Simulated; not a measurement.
## SnO2 (P4_2/mnm):S_O, thermodynamic levels from a 72-atom cell

Aim: at which Fermi levels does S_O in SnO2 (P4_2/mnm) change its charge? The model is a cell of 72 host atoms with 1 O taken out and 1 S put in.

Program: an electronic-structure code. Level of theory: place-levels on r2SCAN runs: charge-transition levels and formation energies with image-charge correction and potential alignment at the atomic sites; PAW set soft_1. Results are calculated unless marked as measured.

Experimental background.

For SnO2, rutile (bulk crystal), “Study on the Photocatalytic Properties of Flower-Shaped SnO2” (2022, pmc:9565917) quotes earlier work: band gap (experimental gap quoted from earlier work) 3.6 eV [literature value quoted in passing in the paper's theory part; sample, method and …].

## 1. Starting point

The cell holds 72 atoms: 24 Sn, 47 O and 1 S. Its edges and angles: a = 9.516 Å, b = 9.516 Å, c = 9.602 Å, α = 90.0°, β = 90.0°, γ = 90.0°. It derives from SnO2 (space group P4_2/mnm). Nearest the centre at fractional (0.403, 0.597, 0.500): S28 at 0.00 Å, Sn25 at 2.06 Å, Sn62 at 2.07 Å, Sn68 at 2.07 Å, O45 at 2.61 Å, O65 at 2.92 Å, O71 at 2.92 Å, O30 at 2.92 Å.

Screening for the image-charge correction: ε∞ = (4.60, 4.60, 4.91), ε0 = (13.48, 13.48, 10.42), from a response run on this crystal (DFPT, PBEsol) at that run's own cell.

The cell's shortest repeat is 9.5 Å.

## 2. Charge states

Levels follow from differences of total energies between charge states, each relaxed by itself.

Each atom starts 0.05 Å or so off its site in a random direction: a symmetric start keeps its symmetry, and would miss off-centre moves and Jahn–Teller distortions. Forces are taken at one point at (¼, ¼, ¼). The cell holds 1 electron more than the neutral one, with a uniform background that keeps it neutral on the whole. The electron count is odd, so at least one spin is unpaired; this run locks the moment at 1 μB.

The sampling was tested on the host first: at the k-points planned (1x1x1 shifted 0.25 0.25 0.25) its energy lies 0.000 eV an atom from the dense-mesh value, under the bound of 0.02 eV set for this test; that bounds the host's error, not the defect's.

One state's input; the others differ in charge, spin, start and seed, and in occupations where the table says so.

The input, qm1_M1.relax/input.yaml:

```yaml
crystal:
  lattice:
    - [9.51550307, 0.0, 0.0]
    - [0.0, 9.51550307, 0.0]
    - [0.0, 0.0, 9.60204439]
  atoms:
    - { symbol: Sn, position: [0.25, 0.25, 0.16666667] }
    - { symbol: Sn, position: [0.0, 0.0, 0.0] }
[... 4 atom lines left out ...]
    - { symbol: Sn, position: [0.25, 0.25, 0.5] }
[... 1 atom line left out ...]
    - { symbol: O, position: [0.09702862, 0.40297138, 0.5] }
[... 2 atom lines left out ...]
    - { symbol: O, position: [0.34702862, 0.34702862, 0.33333333] }
[... 5 atom lines left out ...]
    - { symbol: O, position: [0.34702862, 0.34702862, 0.66666667] }
    - { symbol: Sn, position: [0.25, 0.75, 0.16666667] }
[... 2 atom lines left out ...]
    - { symbol: O, position: [0.40297138, 0.59702862, 0.16666667] }
[... 2 atom lines left out ...]
    - { symbol: Sn, position: [0.25, 0.75, 0.5] }
[... 2 atom lines left out ...]
    - { symbol: S, position: [0.40297138, 0.59702862, 0.5] }
    - { symbol: O, position: [0.15297138, 0.65297138, 0.33333333] }
    - { symbol: O, position: [0.34702862, 0.84702862, 0.33333333] }
[... 3 atom lines left out ...]
    - { symbol: O, position: [0.40297138, 0.59702862, 0.83333333] }
    - { symbol: O, position: [0.15297138, 0.65297138, 0.66666667] }
    - { symbol: O, position: [0.34702862, 0.84702862, 0.66666667] }
[... 8 atom lines left out ...]
    - { symbol: O, position: [0.59702862, 0.40297138, 0.5] }
[... 15 atom lines left out ...]
    - { symbol: Sn, position: [0.75, 0.75, 0.5] }
    - { symbol: Sn, position: [0.5, 0.5, 0.33333333] }
    - { symbol: O, position: [0.59702862, 0.90297138, 0.5] }
[... 1 atom line left out ...]
    - { symbol: O, position: [0.65297138, 0.65297138, 0.33333333] }
[... 2 atom lines left out ...]
    - { symbol: Sn, position: [0.5, 0.5, 0.66666667] }
[... 2 atom lines left out ...]
    - { symbol: O, position: [0.65297138, 0.65297138, 0.66666667] }
    - { symbol: O, position: [0.84702862, 0.84702862, 0.66666667] }
  host:
    repeats: [2, 2, 3]
    atoms:
      - { symbol: Sn, position: [0.5, 0.5, 0.5] }
      - { symbol: Sn, position: [0.0, 0.0, 0.0] }
      - { symbol: O, position: [0.19405723, 0.80594277, 0.5] }
      - { symbol: O, position: [0.80594277, 0.19405723, 0.5] }
      - { symbol: O, position: [0.30594277, 0.30594277, 0.0] }
      - { symbol: O, position: [0.69405723, 0.69405723, 0.0] }
total_charge: -1
basis:
  ecutwfc: 500
  xc_grid: 2
hamiltonian:
  xc: r2scan
  pseudopotentials: { kind: paw, paw: { folder: soft_1 } }
kpoints:
  mp_grid: { grid: [1, 1, 1], shift: [0.25, 0.25, 0.25] }
magnetization:
  spin_polarized: true
  initial_magnetization: 1
  spin_locking: { lock_magnetization: hard }
scf:
  occupations: { method: fixed }
  max_iter: 80
output:
  forces: true
  charged_corrections:
    epsilon: [4.6, 4.6, 4.91]
    static_epsilon: [13.48, 13.48, 10.42]
    defect_position: [0.402971, 0.597029, 0.5]
relax:
  f_tol: 0.02
  max_steps: 80
  random_displacement: { amplitude: 0.05, seed: 6217 }
checkpoint:
  write: "../qm1_M1.relax.run"
  compress: false
  write_wavefunctions: true
  write_every: 100000
```

Command:

```
dft run input.yaml --threads 4 --pin off --max-ram 15073MiB --backend cpu --events-out ev --progress --plain --runs-dir out
```

Defect states can disperse in a cell of this size, so the energy is taken again at a 2×2×2 shifted mesh, on the relaxed structure.

The run of this state that the levels use, under r2SCAN:

The input, qm1_M1.point/input.yaml:

```yaml
crystal:
  checkpoint: "../qm1_M1.relax.run"
  host: checkpoint
total_charge: -1
basis:
  ecutwfc: 500
  xc_grid: 2
hamiltonian:
  xc: r2scan
  pseudopotentials: { kind: paw, paw: { folder: soft_1 } }
kpoints:
  mp_grid: { grid: [2, 2, 2], shift: [0.5, 0.5, 0.5] }
magnetization:
  spin_polarized: true
  initial_magnetization: 1
  spin_locking: { lock_magnetization: hard }
scf:
  occupations: { method: fermi_dirac, width: 0.01 }
  max_iter: 80
output:
  forces: true
  eigenvalues: true
  charged_corrections:
    epsilon: [4.6, 4.6, 4.91]
    static_epsilon: [13.48, 13.48, 10.42]
    defect_position: [0.402971, 0.597029, 0.5]
  eigenstates: { localisation: true }
  populations: true
  efg: {}
  band_densities: [{ bands: [v1, v1] }, { bands: [c1, c1] }]
  write_density: true
  write_potential: true
  volumetric_format: npy
  elf: true
checkpoint:
  read: "../qm1_M1.relax.run"
  write: "../qm1_M1.point.run"
  compress: false
  write_wavefunctions: false
  write_every: 100000
```

Relaxations under r2SCAN at one point at (¼, ¼, ¼); times on 4 threads of Arm Neoverse V2, shared host:

```
charge  moment (μB)  occupations    outcome  steps  largest displacement against the far atoms (Å)     time
    −1            1        fixed  converged      6                                            0.42  5.8 min
     0            0        fixed  converged      7                                            0.44    3 min
    +1            1        fixed  converged      6                                            0.37  6.1 min
```

Single points under r2SCAN at a 2×2×2 shifted mesh; times on 4 threads of Arm Neoverse V2, shared host:

```
charge  moment (μB)  occupations    outcome     time
    −1            1  fermi-dirac  converged  6.2 min
     0            0  fermi-dirac  converged  2.2 min
    +1            1  fermi-dirac  converged  5.2 min
```

Distances (Å) from S28 to the nearest atoms after relaxation with r2SCAN:

```
charge  moment (μB)       1.       2.       3.      4.      5.      6.
    −1            1  Sn 2.31  Sn 2.34  Sn 2.34  O 2.81  O 2.83  O 2.84
     0            0  Sn 2.31  Sn 2.34  Sn 2.34  O 2.81  O 2.82  O 2.82
    +1            1  Sn 2.33  Sn 2.38  Sn 2.38  O 2.77  O 2.91  O 2.91
```

## 3. Levels against the band edges, r2SCAN

A charged cell interacts with its images and the background, and its potential has another zero than the host's. place-levels removes the first by a point-charge model, screened by the static dielectric constant since the ions have relaxed around the charge, and the second by comparing potentials at atoms far from the defect.

The host is a run of the defect-free crystal in the same cutoffs, grids and k-points, so that basis and sampling errors cancel in part in the differences. The host is run in a cell of 6 atoms on a matching mesh. Its band edges are searched through the zone by a band path, so the gap is smaller than, or equal to, that on the mesh. Chemical potentials are energies per atom of O (O2 molecule) and S (S12 rings, Pnnm, not the stable S8 form), run with the same functional and cutoff.

The input, levels.point.yaml:

```yaml
host:
  run: host.point.run
states: [qm1_M1.point.run, q0.point.run, qp1_M1.point.run]
geometry_from:
  qm1_M1.point.run: qm1_M1.relax.run
  q0.point.run: q0.relax.run
  qp1_M1.point.run: qp1_M1.relax.run
  host.point.run: host.relax.run
chemical_potentials:
  O:
    energy: -565.989614
    dataset: <sha256 of the dataset>
  S:
    energy: -905.804739
    dataset: "<sha256 of the dataset>"
epsilon: [4.6, 4.6, 4.91]
static_epsilon: [13.48, 13.48, 10.42]
vertical:
  - { from: qm1_M1.point.run, to: qm1_M1.point_neutral.run }
  - { from: qp1_M1.point.run, to: qp1_M1.point_neutral.run }
```

Command:

```
dft place-levels levels.point.yaml -- --threads 4 --pin off --max-ram 15073MiB
```

Numbers of over 12 decimals in the logs are rounded to 6 here.

The log of the run:

```text
[... repeated set-up lines and file paths are left out, and long positions are rounded to six places ...]
(+1/0) 0.276 eV above the valence edge, 1.520 eV under the conduction edge
(0/-1) 1.812 eV above the valence edge (+3.004 eV without the band-filling correction), in the conduction band
formation energy of charge +1: +4.166 eV with the Fermi level at the valence edge
formation energy of charge 0: +4.442 eV with the Fermi level at the valence edge
formation energy of charge -1: +6.253 eV with the Fermi level at the valence edge
vertical -1 to 0: no energy, since no alignment is typed
  the change from vertical[0].from (qm1_M1.point.run) to vertical[0].to (qm1_M1.point_neutral.run): by its potential at epsilon [4.6, 4.6, 4.91] it stands at 0.981 0.117 0.501, with an rms radius of about 7.5 Å (4.0 4.6 4.4 Å across the planes of the cell's [...]
vertical +1 to 0: no energy, since no alignment is typed
  the change from vertical[1].from (qp1_M1.point.run) to vertical[1].to (qp1_M1.point_neutral.run): by its potential at epsilon [4.6, 4.6, 4.91] it stands at 0.394 0.609 0.500, with an rms radius of about 1.2 Å (0.8 0.7 0.6 Å across the planes of the cell's [...]
  edges by r2scan, gap 1.795 eV; the host is sampled to repeats of 26.91 Å
  the defect's cells are sampled to repeats of 26.91 Å, like sampling
  charge +1: -172575.3997 eV with its correction of +0.325 eV, at epsilon [13.48, 13.48, 10.42], aligned at sites: +0.1529 eV, mean over 39 atomic sites at or beyond 4.76 Å from the defect at [0.4030, 0.5970, 0.5000], with +0.000000 for the charge's moments [...]
  charge 0: +0.000 eV for its dipole among its images, +0.000 omitted
  charge -1: -172554.2528 eV with its correction of -0.090 eV, at epsilon [13.48, 13.48, 10.42], aligned at sites: +0.2617 eV, mean over 39 atomic sites at or beyond 4.76 Å from the defect at [0.4030, 0.5970, 0.5000], with +0.000000 for the charge's moments [...]
  of states[2] (qp1_M1.point.run): its displacements don't fall off away from the defect: farther atoms stand 0.06 Å off the host's places. [...]
  of states[1] (q0.point.run): its displacements don't fall off away from the defect: farther atoms stand 0.043 Å off the host's places. [...]
  of states[0] (qm1_M1.point.run): it parts from the run at its places by a charge that spreads by about 4.6 Å along one vector (1.6 Å or more is wide), by its potential at epsilon [4.6, 4.6, 4.91], taken for that of held ions (one typed too small widens it), [...]
  of vertical[0].from (qm1_M1.point.run): its displacements don't fall off away from the defect: farther atoms stand 0.045 Å off the host's places. [...]
  of vertical[0].to (qm1_M1.point_neutral.run): its displacements don't fall off away from the defect: farther atoms stand 0.045 Å off the host's places. [...]
  of vertical[1].from (qp1_M1.point.run): its displacements don't fall off away from the defect: farther atoms stand 0.06 Å off the host's places. [...]
  of vertical[1].to (qp1_M1.point_neutral.run): its displacements don't fall off away from the defect: farther atoms stand 0.06 Å off the host's places. [...]
```

The job ended after 0.3 s (4 threads of Arm Neoverse V2, shared host).

Levels between the charges placed, in eV above the valence top:

```
        gap (eV)  (+1/0)  (0/−1)
r2SCAN      1.80    0.28    1.81
```

Corrections by state:

```
charge  moment (μB)  image terms and alignment (eV)  band filling (eV)                                  ε used  over the lowest of its charge, as the program ranks them, band filling apart (eV)
    +1          1.0                           0.325                  -  principal values (10.42, 13.48, 13.48)                                                                              0.000
     0          0.0                           0.000                  -                                       -                                                                              0.000
    −1          1.0                          -0.090             -1.192  principal values (10.42, 13.48, 13.48)                                                                              0.000
```

The charged structures listed were also run neutral, and place-levels reads from each pair, by the potential or the spins, how wide the charge is by which they differ; that can be the carrier of either run.

```
charge  rms radius (Å)  spread where it is widest against the cell (Å)  wide from (Å)  reading
    +1             1.2                                            0.79           1.65   narrow
    −1             7.5                                            4.59           1.65     wide
```

The neutral runs of these pairs need not share the spin of the lowest neutral state, and very wide values only mean spread over the cell.

From the program's caveats on the states, each cut to its opening words:

- charge +1 (1 μB): its displacements don't fall off away from the defect: farther atoms stand 0.06 Å off the host's places
- charge +1 (1 μB), −1 (1 μB): flagged: stability check not made
- charge 0: its displacements don't fall off away from the defect: farther atoms stand 0.043 Å off the host's places
- charge −1 (1 μB): it parts from the run at its places by a charge that spreads by about 4.6 Å along one vector (1.6 Å or more is wide), by its potential at epsilon [4.6, 4.6, [...]
- charge −1 (1 μB): a band-filling correction moves a carrier to the host's band edge, which changes its energy by -1.192 eV
- charge −1 (1 μB): its displacements don't fall off away from the defect: farther atoms stand 0.045 Å off the host's places

Chemical potentials of the elements' reference phases, run alike. Formation energy by charge state (elemental references; gap 1.80 eV):

```
charge  at valence top (eV)  at conduction bottom (eV)  correction included (eV)
    +1                 4.17                       5.96                      0.32
     0                 4.44                       4.44                      0.00
    −1                 6.25                       4.46                     -1.28
```

| Fermi level (eV) | lowest formation energy (eV) |
| --- | --- |
| 0.00 | 4.17 |
| 0.16 | 4.33 |
| 0.33 | 4.44 |
| 0.49 | 4.44 |
| 0.65 | 4.44 |
| 0.82 | 4.44 |
| 0.98 | 4.44 |
| 1.14 | 4.44 |
| 1.31 | 4.44 |
| 1.47 | 4.44 |
| 1.63 | 4.44 |
| 1.80 | 4.44 |

## 4. The same at the relaxations' own k-points

The relaxations' own energies give the levels at their sampling, for comparison.

The input, levels.relax_mesh.yaml:

```yaml
host:
  run: host.relax.run
states: [qm1_M1.relax.run, q0.relax.run, qp1_M1.relax.run]
chemical_potentials:
  O:
    energy: -565.989614
    dataset: <sha256 of the dataset>
  S:
    energy: -905.804739
    dataset: "<sha256 of the dataset>"
```

Command:

```
dft place-levels levels.relax_mesh.yaml -- --threads 4 --pin off --max-ram 15073MiB
```

The log of the run:

```text
(+1/0) 0.272 eV above the valence edge, 1.523 eV under the conduction edge
[...]
formation energy of charge +1: +4.170 eV with the Fermi level at the valence edge
formation energy of charge 0: +4.441 eV with the Fermi level at the valence edge
formation energy of charge -1: +6.254 eV with the Fermi level at the valence edge
  edges by r2scan, gap 1.795 eV; the host is sampled to repeats of 13.46 Å
[... the lines on each state left out ...]
```

Elapsed: 0.1 s, on 4 threads.

Levels between neighbouring charges, in eV above the valence top:

```
                        gap (eV)  (+1/0)  (0/−1)
one point at (¼, ¼, ¼)      1.80    0.27    1.81
  a 2×2×2 shifted mesh      1.80    0.28    1.81
```

Going from one point at (¼, ¼, ¼) to a 2×2×2 shifted mesh moves the levels that carry no band-filling term by up to 0.00 eV and formation energies against the elements by up to 0.00 eV; band-filling terms, which differ between samplings, are in these energies.

## 5. Outcome

| Quantity | Value |
| --- | --- |
| gap of the host | 1.80 eV (r2SCAN) |
| level (plus 1/0) | 0.28 eV above the valence top |
| level (0/minus 1) | 1.81 eV above the valence top, past the conduction bottom (3.00 eV above the valence top without the band-filling term) |
| lowest of the charges placed, just above the valence top (0.02 eV) | +1 |
| lowest of the charges placed, just below the conduction bottom (0.02 eV) | 0 |
| lowest formation energy at mid-gap of the charges run, elemental references | 4.44 eV |

**Reading.** Of the charges placed (−1, 0 and +1), the lowest changes at 0.28 eV (+1/0) above the valence top, in a gap of 1.80 eV. (+1/0) lies nearer to a band edge than the share of the finite-size correction in it (0.32 eV), and that correction holds for a localised charge alone. Charges above +1 were not placed, so these runs say nothing of levels that involve them. States placed: +1 at 1 μB; 0 at 0 μB; −1 at 1 μB. Other spin states or structures, where not listed, weren't placed. The program finds carriers beyond a band edge of the host and adds a band-filling term at charge −1 (-1.19 eV); steps to such a charge show no bound level, and a defect level inside a band would be read the same way. S is taken at its element; compounds, which aren't counted here, bound the chemical potentials and would shift these formation energies. Going from one point at (¼, ¼, ¼) to a 2×2×2 shifted mesh moves the levels that carry no band-filling term by up to 0.00 eV and formation energies against the elements by up to 0.00 eV; band-filling terms, which differ between samplings, are in these energies. What this leaves open: r2SCAN makes the gap too small and tends to spread out bound carriers; where a gas molecule sets a chemical potential or the host's formation energy, its binding is uncorrected; spin–orbit coupling, which can matter with heavy atoms, is left out.

Computed beside measured:

| quantity | measured | r2SCAN |
| --- | --- | --- |
| band gap (least gap of the host) (eV) | 3.6 | 1.80 (-1.80 eV) |

Measured values from pmc:9565917 (2022).

**Verdict.** The band gap is off by -1.80 eV. Local and semilocal functionals usually give gaps below the measured ones. Spin-orbit coupling, left out here, can change the gap with such heavy elements. Zero-point and thermal motion shift the measured gap.

[Logs are printed without paths, hosts, clocks, repeated set-up lines and the standing remarks that a program may print on its own settings, such as how far it seeks lower states.]

[Hosts, paths, dates, database ids (printed as entryN), source tags and the programs' standing remarks are cut or masked in the printed files.]

[Where a table of states has a column of steps, it counts the stored structures, which are thinned; the runs took as many ionic steps or more.]

[A defect's name tells the site on which it was built; relaxed atoms can leave that site.]

[For some hosts the program warned that the k-mesh of the response run may be too coarse for force constants and the static dielectric constant; such warnings are not shown here.]
